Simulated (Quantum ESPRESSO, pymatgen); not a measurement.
**TlInTe2: a ladder of relaxations against experiment**

A determination of TlInTe2 (Materials Letters 9 269 1990; from the Crystallography Open Database) has the symmetry I4/mcm by its coordinates and, in the standard setting, a = 8.4780 Å, c = 7.1855 Å; the temperature isn't stated. Of 1 other database entry left by a screen for date, conditions and known doubts (one for each paper, copies merged, outliers from papers on other subjects dropped), 1 agrees within 0.3 % on the edges; its volume differs by +0.3 %. The calculations give a static lattice, without the thermal and zero-point expansion that the measured cell holds, so a cell somewhat smaller than measured can be the better one. How near does each level of theory come, and at what cost?

Program: Quantum ESPRESSO 7.5. Level of theory: plane-wave DFT, scalar-relativistic, without spin-orbit coupling; levels PBEsol, LDA, vdW-DF-cx, rVV10 and PBEsol-D3(BJ), program as each step says. Results are calculated unless marked as measured.

## 1. The starting structure

It takes space group I4/mcm (No. 140, tetragonal). Conventional cell: a = 8.478 Å, b = 8.478 Å, c = 7.186 Å, α = 90.00°, β = 90.00°, γ = 90.00°. Nearest to Tl lie 2 Tl at 3.59 Å and 8 Te at 3.59 Å. In has 4 Te at 2.81 Å nearest. Nearest to Te lie 2 In at 2.81 Å and 4 Tl at 3.59 Å. Farther neighbours and most contacts between anions are not listed.

## 2. PBEsol, the base run (Quantum ESPRESSO, GBRV 1.5 ultrasoft)

PBEsol is the base level; it sets the cell against which the other runs are read. The cutoff is 544 eV.

File pw.in:

```
&control
  calculation = 'vc-relax'
  pseudo_dir = './'
  outdir = './tmp'
  disk_io = 'none'
  tstress = .true.
  tprnfor = .true.
  forc_conv_thr = 3.89e-04
  etot_conv_thr = 1.0e-4
  nstep = 60
/
&system
  ibrav = 0
  nat = 8
  ntyp = 3
  ecutwfc = 40
  ecutrho = 240
  occupations = 'smearing'
  smearing = 'fd'
  degauss = 0.00367
/
&electrons
  conv_thr = 4.0e-08
  mixing_beta = 0.4
  electron_maxstep = 120
/
&ions
/
&cell
  press_conv_thr = 0.15
/
ATOMIC_SPECIES
  Tl 204.380 tl_pbesol_v1.2.uspp.F.UPF
  In 114.818 in_pbesol_v1.4.uspp.F.UPF
  Te 127.600 te_pbesol_v1.uspp.F.UPF
CELL_PARAMETERS angstrom
  -4.23900000 4.23900000 3.59275000
  4.23900000 -4.23900000 3.59275000
  4.23900000 4.23900000 -3.59275000
ATOMIC_POSITIONS crystal
  Tl 0.25000000 0.25000000 0.00000000
  Tl 0.75000000 0.75000000 0.00000000
  In 0.75000000 0.25000000 0.50000000
  In 0.25000000 0.75000000 0.50000000
  Te 0.68000000 0.18000000 0.86000000
  Te 0.18000000 0.32000000 0.50000000
  Te 0.32000000 0.82000000 0.14000000
  Te 0.82000000 0.68000000 0.50000000
K_POINTS automatic
  6 6 6 0 0 0
```

Started as:

```console
OMP_NUM_THREADS=1 mpirun -n 4 pw.x -nk 4 -in pw.in > pw.x.log
```

What it wrote:

```text
Program PWSCF v.7.5 starts

     This program is part of the open-source Quantum ESPRESSO suite
     for quantum simulation of materials; please cite
         "P. Giannozzi et al., J. Phys.:Condens. Matter 21 395502 (2009);
         "P. Giannozzi et al., J. Phys.:Condens. Matter 29 465901 (2017);
         "P. Giannozzi et al., J. Chem. Phys. 152 154105 (2020);
          URL
     in publications or presentations arising from this work. More details at

     Parallel version (MPI & OpenMP), running on       4 processor cores
     Number of MPI processes:                 4
     Threads/MPI process:                     1

     MPI processes distributed on     1 nodes
     21685 MiB available memory on the printing compute node when the environment starts

     Current dimensions of program PWSCF are:
     Max number of different atomic species (ntypx) = 10
     Max number of k-points (npk) =  40000
     Max angular momentum in pseudopotentials (lmaxx) =  4
     Message from routine setup:
     using ibrav=0 with symmetry is DISCOURAGED, use correct ibrav instead

     K-points division:     npool     =       4
     Subspace diagonalization in iterative solution of the eigenvalue problem:
     a serial algorithm will be used

     G-vector sticks info
     --------------------
     sticks:   dense  smooth     PW     G-vecs:    dense   smooth      PW
     Sum        2951    1963    607               109673    59643   10303

     Using Slab Decomposition

     bravais-lattice index     =            0
     lattice parameter (alat)  =      13.2073  a.u.
     unit-cell volume          =    1742.6510 (a.u.)^3
     number of atoms/cell      =            8
     number of atomic types    =            3
     number of electrons       =        76.00
     number of Kohn-Sham states=           46
     kinetic-energy cutoff     =      40.0000  Ry
     charge density cutoff     =     240.0000  Ry
     scf convergence threshold =      4.0E-08
     mixing beta               =       0.4000
     number of iterations used =            8  plain     mixing
     energy convergence thresh.=      1.0E-04
     force convergence thresh. =      3.9E-04
     press convergence thresh. =      1.5E-01
     Exchange-correlation= SLA  PW   PSX  PSC
                           (   1   4  10   8   0   0   0)
     nstep                     =           60

     celldm(1)=  13.207292  celldm(2)=   0.000000  celldm(3)=   0.000000
     celldm(4)=   0.000000  celldm(5)=   0.000000  celldm(6)=   0.000000

     crystal axes: (cart. coord. in units of alat)
               a(1) = (  -0.606525   0.606525   0.514058 )
               a(2) = (   0.606525  -0.606525   0.514058 )
               a(3) = (   0.606525   0.606525  -0.514058 )

     reciprocal axes: (cart. coord. in units 2 pi/alat)
               b(1) = (  0.000000  0.824369  0.972653 )
               b(2) = (  0.824369  0.000000  0.972653 )
               b(3) = (  0.824369  0.824369  0.000000 )

     PseudoPot. # 1 for Tl read from file:
     ./tl_pbesol_v1.2.uspp.F.UPF
     Pseudo is Ultrasoft + core correction, Zval = 13.0
     Generated by new atomic code, or converted to UPF format
     Using radial grid of  899 points,  6 beta functions with:
                l(1) =   0
                l(2) =   0
                l(3) =   1
                l(4) =   1
                l(5) =   2
                l(6) =   2
     Q(r) pseudized with  6 coefficients,  rinner =    1.100   1.100   1.100
                                                       1.100   1.100

     PseudoPot. # 2 for In read from file:
     ./in_pbesol_v1.4.uspp.F.UPF
     Pseudo is Ultrasoft + core correction, Zval = 13.0
     Generated by new atomic code, or converted to UPF format
     Using radial grid of  889 points,  6 beta functions with:
                l(1) =   0
                l(2) =   0
                l(3) =   1
                l(4) =   1
[...]
Q(r) pseudized with  6 coefficients,  rinner =    1.400   1.400   1.400
                                                       1.400   1.400

     PseudoPot. # 3 for Te read from file:
     ./te_pbesol_v1.uspp.F.UPF
     Pseudo is Ultrasoft + core correction, Zval =  6.0
     Generated by new atomic code, or converted to UPF format
     Using radial grid of  891 points,  5 beta functions with:
[...]
Q(r) pseudized with  6 coefficients,  rinner =    1.800   1.800   1.800
                                                       1.800   1.800

     atomic species   valence    mass     pseudopotential
     Tl               13.00   204.38000     Tl( 1.00)
     In               13.00   114.81800     In( 1.00)
     Te                6.00   127.60000     Te( 1.00)

     16 Sym. Ops., with inversion, found ( 8 have fractional translation)

   Cartesian axes

     site n.     atom                  positions (alat units)
         1        Tl     tau(   1) = (   0.0000000   0.0000000   0.2570290  )
         2        Tl     tau(   2) = (   0.0000000   0.0000000   0.7710869  )
         3        In     tau(   3) = (   0.0000000   0.6065247   0.2570290  )
         4        In     tau(   4) = (   0.6065247   0.0000000   0.2570290  )
         5        Te     tau(   5) = (   0.2183489   0.8248736   0.0000000  )
[...]
Q(r) pseudized with  6 coefficients,  rinner =    1.400   1.400   1.400
                                                       1.400   1.400

     PseudoPot. # 3 for Te read from file:
     ./te_pbesol_v1.uspp.F.UPF
     Pseudo is Ultrasoft + core correction, Zval =  6.0
     Generated by new atomic code, or converted to UPF format
     Using radial grid of  891 points,  5 beta functions with:
                l(1) =   0
                l(2) =   0
                l(3) =   1
                l(4) =   1
                l(5) =   2
     Q(r) pseudized with  6 coefficients,  rinner =    1.800   1.800   1.800
                                                       1.800   1.800

     atomic species   valence    mass     pseudopotential
     Tl               13.00   204.38000     Tl( 1.00)
     In               13.00   114.81800     In( 1.00)
     Te                6.00   127.60000     Te( 1.00)

     16 Sym. Ops., with inversion, found ( 8 have fractional translation)

   Cartesian axes

     site n.     atom                  positions (alat units)
         1        Tl     tau(   1) = (   0.0000000  -0.0000000   0.2538611  )
         2        Tl     tau(   2) = (  -0.0000000   0.0000000   0.7615832  )
         3        In     tau(   3) = (  -0.0000000   0.5961902   0.2538611  )
         4        In     tau(   4) = (   0.5961902   0.0000000   0.2538611  )
         5        Te     tau(   5) = (   0.2223796   0.8185698  -0.0000000  )
         6        Te     tau(   6) = (   0.3738106   0.2223796   0.0000000  )
         7        Te     tau(   7) = (   0.3738106  -0.2223796   0.5077221  )
         8        Te     tau(   8) = (   0.2223796   0.3738106   0.5077221  )

     number of k points=    30  Fermi-Dirac smearing, width (Ry)=  0.0037
     [... k-point list left out ...]

     Dense  grid:   104193 G-vectors     FFT dimensions: (  72,  72,  72)

     Smooth grid:    56759 G-vectors     FFT dimensions: (  54,  54,  54)

     Estimated max dynamical RAM per process >     223.74 MB

     Estimated total dynamical RAM >     818.64 MB

     Check: negative core charge=   -0.000001

     Initial potential from superposition of free atoms

     starting charge      72.9904, renormalised to      76.0000

[...]
Starting wfcs are   52 randomized atomic wfcs

[...]
per-process dynamical memory:   135.3 Mb

     Self-consistent Calculation

[...]
c_bands:  2 eigenvalues not converged
     c_bands:  3 eigenvalues not converged
     c_bands:  2 eigenvalues not converged
     c_bands:  2 eigenvalues not converged
[...]
total energy              =    -661.71962654 Ry
[...]
iteration #  9     ecut=    40.00 Ry     beta= 0.40
     Davidson diagonalization with overlap
     ethr =  3.45E-10,  avg # of iterations =  4.2

[...]
total cpu time spent up to now is      921.9 secs

     total energy              =    -661.71962657 Ry
     estimated scf accuracy    <       0.00000016 Ry

     iteration # 10     ecut=    40.00 Ry     beta= 0.40
     Davidson diagonalization with overlap
     ethr =  2.16E-10,  avg # of iterations =  3.5

[...]
total cpu time spent up to now is      929.8 secs

     total energy              =    -661.71962663 Ry
     estimated scf accuracy    <       0.00000010 Ry

     iteration # 11     ecut=    40.00 Ry     beta= 0.40
     Davidson diagonalization with overlap
     ethr =  1.32E-10,  avg # of iterations =  2.9

     negative rho (up, down):  9.841E-02 0.000E+00

     total cpu time spent up to now is      936.8 secs

     total energy              =    -661.71962666 Ry
     estimated scf accuracy    <          1.6E-09 Ry

     iteration # 12     ecut=    40.00 Ry     beta= 0.40
     Davidson diagonalization with overlap
     ethr =  2.10E-12,  avg # of iterations =  5.8

     negative rho (up, down):  9.841E-02 0.000E+00

     total cpu time spent up to now is      947.9 secs

     total energy              =    -661.71962666 Ry
     estimated scf accuracy    <          4.1E-09 Ry

     iteration # 13     ecut=    40.00 Ry     beta= 0.40
     Davidson diagonalization with overlap
     ethr =  2.10E-12,  avg # of iterations =  3.7

     negative rho (up, down):  9.841E-02 0.000E+00

     total cpu time spent up to now is      955.8 secs

     End of self-consistent calculation
     [... eigenvalues left out ...]
     the Fermi energy is     7.7441 ev

!    total energy              =    -661.71962666 Ry
     estimated scf accuracy    <          1.0E-10 Ry
     smearing contrib. (-TS)   =      -0.00007211 Ry
     internal energy E=F+TS    =    -661.71955455 Ry

     The total energy is F=E-TS. E is the sum of the following terms:
     one-electron contribution =    -174.47697237 Ry
     hartree contribution      =     139.24114031 Ry
     xc contribution           =    -255.81863935 Ry
     ewald contribution        =    -370.66508313 Ry

     convergence has been achieved in  13 iterations

     negative rho (up, down):  9.841E-02 0.000E+00

     Forces acting on atoms (cartesian axes, Ry/au):

[...]
atom    4 type  2   force =    -0.00000000   -0.00000000   -0.00000000
     atom    5 type  3   force =     0.00001324    0.00001324   -0.00000000
     atom    6 type  3   force =    -0.00001324    0.00001324    0.00000000
     atom    7 type  3   force =    -0.00001324   -0.00001324    0.00000000
     atom    8 type  3   force =     0.00001324   -0.00001324   -0.00000000

     Total force =     0.000037     Total SCF correction =     0.000002

     Computing stress (Cartesian axis) and pressure

     negative rho (up, down):  9.841E-02 0.000E+00
          total   stress  (Ry/bohr**3)                   (kbar)     P=       -0.63
  -0.00000443  -0.00000000  -0.00000000           -0.65       -0.00       -0.00
   0.00000000  -0.00000443  -0.00000000            0.00       -0.65       -0.00
   0.00000000  -0.00000000  -0.00000389            0.00       -0.00       -0.57

     Message from routine punch:
     Nothing written, as per user request (disk_io='none')

     [... timings left out ...]
=------------------------------------------------------------------------------=
   JOB DONE.
=------------------------------------------------------------------------------=
```

Run time: 16 min. Hardware: 4 MPI ranks of Arm Neoverse V1, shared host; peak memory 0.97 GiB; 64 min of CPU time.

Relaxation path:

```tsv
step	energy less that of the first step (eV)	largest force (eV/Å)	volume (Å³)
1	0.0000	0.2482	258.23
2	-0.0082	0.2324	257.42
3	-0.0195	0.2108	256.18
4	-0.0343	0.1775	254.30
5	-0.0513	0.1264	251.48
6	-0.0636	0.0477	247.41
7	-0.0645	0.0188	246.40
8	-0.0647	0.0075	246.27
9	-0.0649	0.0041	246.35
10	-0.0650	0.0129	246.53
11	-0.0651	0.0133	246.62
12	-0.0652	0.0086	246.63
13	-0.0652	0.0025	246.53
14	-0.0652	0.0001	246.43
15	-0.0229	0.0005	246.43
```

```tsv
conventional cell, symmetrised	before	after	change
a (Å)	8.478	8.334	-1.7 %
b (Å)	8.478	8.334	-1.7 %
c (Å)	7.186	7.097	-1.2 %
volume (Å³/atom)	32.28	30.80	-4.6 %
```

The atoms that moved most (Å, as changes of fractional coordinates times the final cell):

```tsv
atom	dx	dy	dz	length
Te7	-0.054	-0.054	0.000	0.077
Te5	0.054	0.054	0.000	0.077
Te6	-0.054	0.054	0.000	0.077
Te8	0.054	-0.054	0.000	0.077
```

Final coordinates:

```cif
data_structure
_symmetry_space_group_name_H-M 'P 1'
_symmetry_Int_Tables_number 1
_cell_length_a 6.8786
_cell_length_b 6.8786
_cell_length_c 6.8786
_cell_angle_alpha 105.434
_cell_angle_beta 105.434
_cell_angle_gamma 117.889
_cell_volume 246.43
loop_
_atom_site_label
_atom_site_type_symbol
_atom_site_fract_x
_atom_site_fract_y
_atom_site_fract_z
_atom_site_occupancy
Tl1 Tl 0.25000 0.25000 0.00000 1
Tl2 Tl 0.75000 0.75000 0.00000 1
In3 In 0.75000 0.25000 0.50000 1
In4 In 0.25000 0.75000 0.50000 1
Te5 Te 0.68650 0.18650 0.87300 1
Te6 Te 0.18650 0.31350 0.50000 1
Te7 Te 0.31350 0.81350 0.12700 1
Te8 Te 0.81350 0.68650 0.50000 1
```

Quantum ESPRESSO ends a cell relaxation with one calculation on a basis chosen anew, whose energy isn't comparable with those of the walk. The program keeps the symmetry of the start, so no distortion to lower symmetry was tested.

Conventional cell: a = 8.3335 Å (-1.70 %), c = 7.0969 Å (-1.23 %); volume 30.804 Å³ an atom.

PBEsol: volume error -4.6 %.

## 3. LDA

The local density approximation comes next; it usually gives cells that are too small.

pw.in, as its differences from that of step 2:

```diff
@@ -32,5 +32,5 @@
 ATOMIC_SPECIES
-  Tl 204.380 tl_pbesol_v1.2.uspp.F.UPF
-  In 114.818 in_pbesol_v1.4.uspp.F.UPF
-  Te 127.600 te_pbesol_v1.uspp.F.UPF
+  Tl 204.380 tl_lda_v1.2.uspp.F.UPF
+  In 114.818 in_lda_v1.4.uspp.F.UPF
+  Te 127.600 te_lda_v1.uspp.F.UPF
 CELL_PARAMETERS angstrom
```

What it wrote:

```text
[banner, memory and clock lines left out]
Program PWSCF v.7.5 starts

          URL

     Message from routine setup:
     using ibrav=0 with symmetry is DISCOURAGED, use correct ibrav instead

     G-vector sticks info

     bravais-lattice index     =            0
     lattice parameter (alat)  =      13.2073  a.u.
     unit-cell volume          =    1742.6510 (a.u.)^3
     number of atoms/cell      =            8
[...]
Computing stress (Cartesian axis) and pressure

     negative rho (up, down):  9.426E-02 0.000E+00
          total   stress  (Ry/bohr**3)                   (kbar)     P=       -1.24
[...]
-0.00000000  -0.00000885   0.00000000           -0.00       -1.30        0.00
   0.00000000   0.00000000  -0.00000765            0.00        0.00       -1.13

     Message from routine punch:
     Nothing written, as per user request (disk_io='none')

     [... timings left out ...]
[key lines of the parts left out:]
!    total energy              =    -662.30028945 Ry
the Fermi energy is     8.0361 ev
convergence has been achieved in  11 iterations
```

It took 16 min on 4 MPI ranks; peak memory 0.97 GiB; 62 min of CPU time.

Conventional cell: a = 8.2281 Å (-2.95 %), c = 7.0168 Å (-2.35 %); volume 29.691 Å³ an atom.

LDA: volume error -8.0 %, against -4.6 % for PBEsol; the edges move by 1.27 % at most.

## 4. vdW-DF-cx

vdW-DF-cx is a nonlocal functional that holds dispersion in the density itself; it runs on the PBE potentials.

pw.in, as its differences from that of step 3:

```diff
@@ -20,2 +20,3 @@
   degauss = 0.00367
+  input_dft = 'vdw-df-cx'
 /
@@ -32,5 +33,5 @@
 ATOMIC_SPECIES
-  Tl 204.380 tl_lda_v1.2.uspp.F.UPF
-  In 114.818 in_lda_v1.4.uspp.F.UPF
-  Te 127.600 te_lda_v1.uspp.F.UPF
+  Tl 204.380 tl_pbe_v1.2.uspp.F.UPF
+  In 114.818 in_pbe_v1.4.uspp.F.UPF
+  Te 127.600 te_pbe_v1.uspp.F.UPF
 CELL_PARAMETERS angstrom
```

What it wrote:

```text
[banner, memory and clock lines left out]
Program PWSCF v.7.5 starts

          URL

     IMPORTANT: XC functional enforced from input :
     Exchange-correlation= VDW-DF-CX
                           (   1   4  27   0   1   0   0)
     Any further DFT definition will be discarded
     Please, verify this is what you really want

     Message from routine setup:
     using ibrav=0 with symmetry is DISCOURAGED, use correct ibrav instead

[...]
-0.00000000  -0.00000000  -0.00000113           -0.00       -0.00       -0.17

     Message from routine punch:
     Nothing written, as per user request (disk_io='none')

     [... timings left out ...]
Note: The following floating-point exceptions are signalling: IEEE_UNDERFLOW_FLAG
Note: The following floating-point exceptions are signalling: IEEE_UNDERFLOW_FLAG
Note: The following floating-point exceptions are signalling: IEEE_UNDERFLOW_FLAG
Note: The following floating-point exceptions are signalling: IEEE_UNDERFLOW_FLAG
[key lines of the parts left out:]
!    total energy              =    -661.91491213 Ry
the Fermi energy is     7.6367 ev
convergence has been achieved in  13 iterations
```

The job ended after 17 min (4 MPI ranks; peak memory 1.7 GiB; 69 min of CPU time).

Conventional cell: a = 8.3490 Å (-1.52 %), c = 7.1388 Å (-0.65 %); volume 31.101 Å³ an atom.

vdW-DF-cx: volume error -3.7 %, against -4.6 % for PBEsol; the edges move by 0.59 % at most.

[end of part 1 of 2]

[Logs are printed without paths, hosts, clocks, repeated set-up lines and the standing remarks that a program may print on its own settings, such as how far it seeks lower states.]

[Hosts, paths, dates, database ids (printed as entryN), source tags and the programs' standing remarks are cut or masked in the printed files.]

[Quantum ESPRESSO's closing line is left out.]
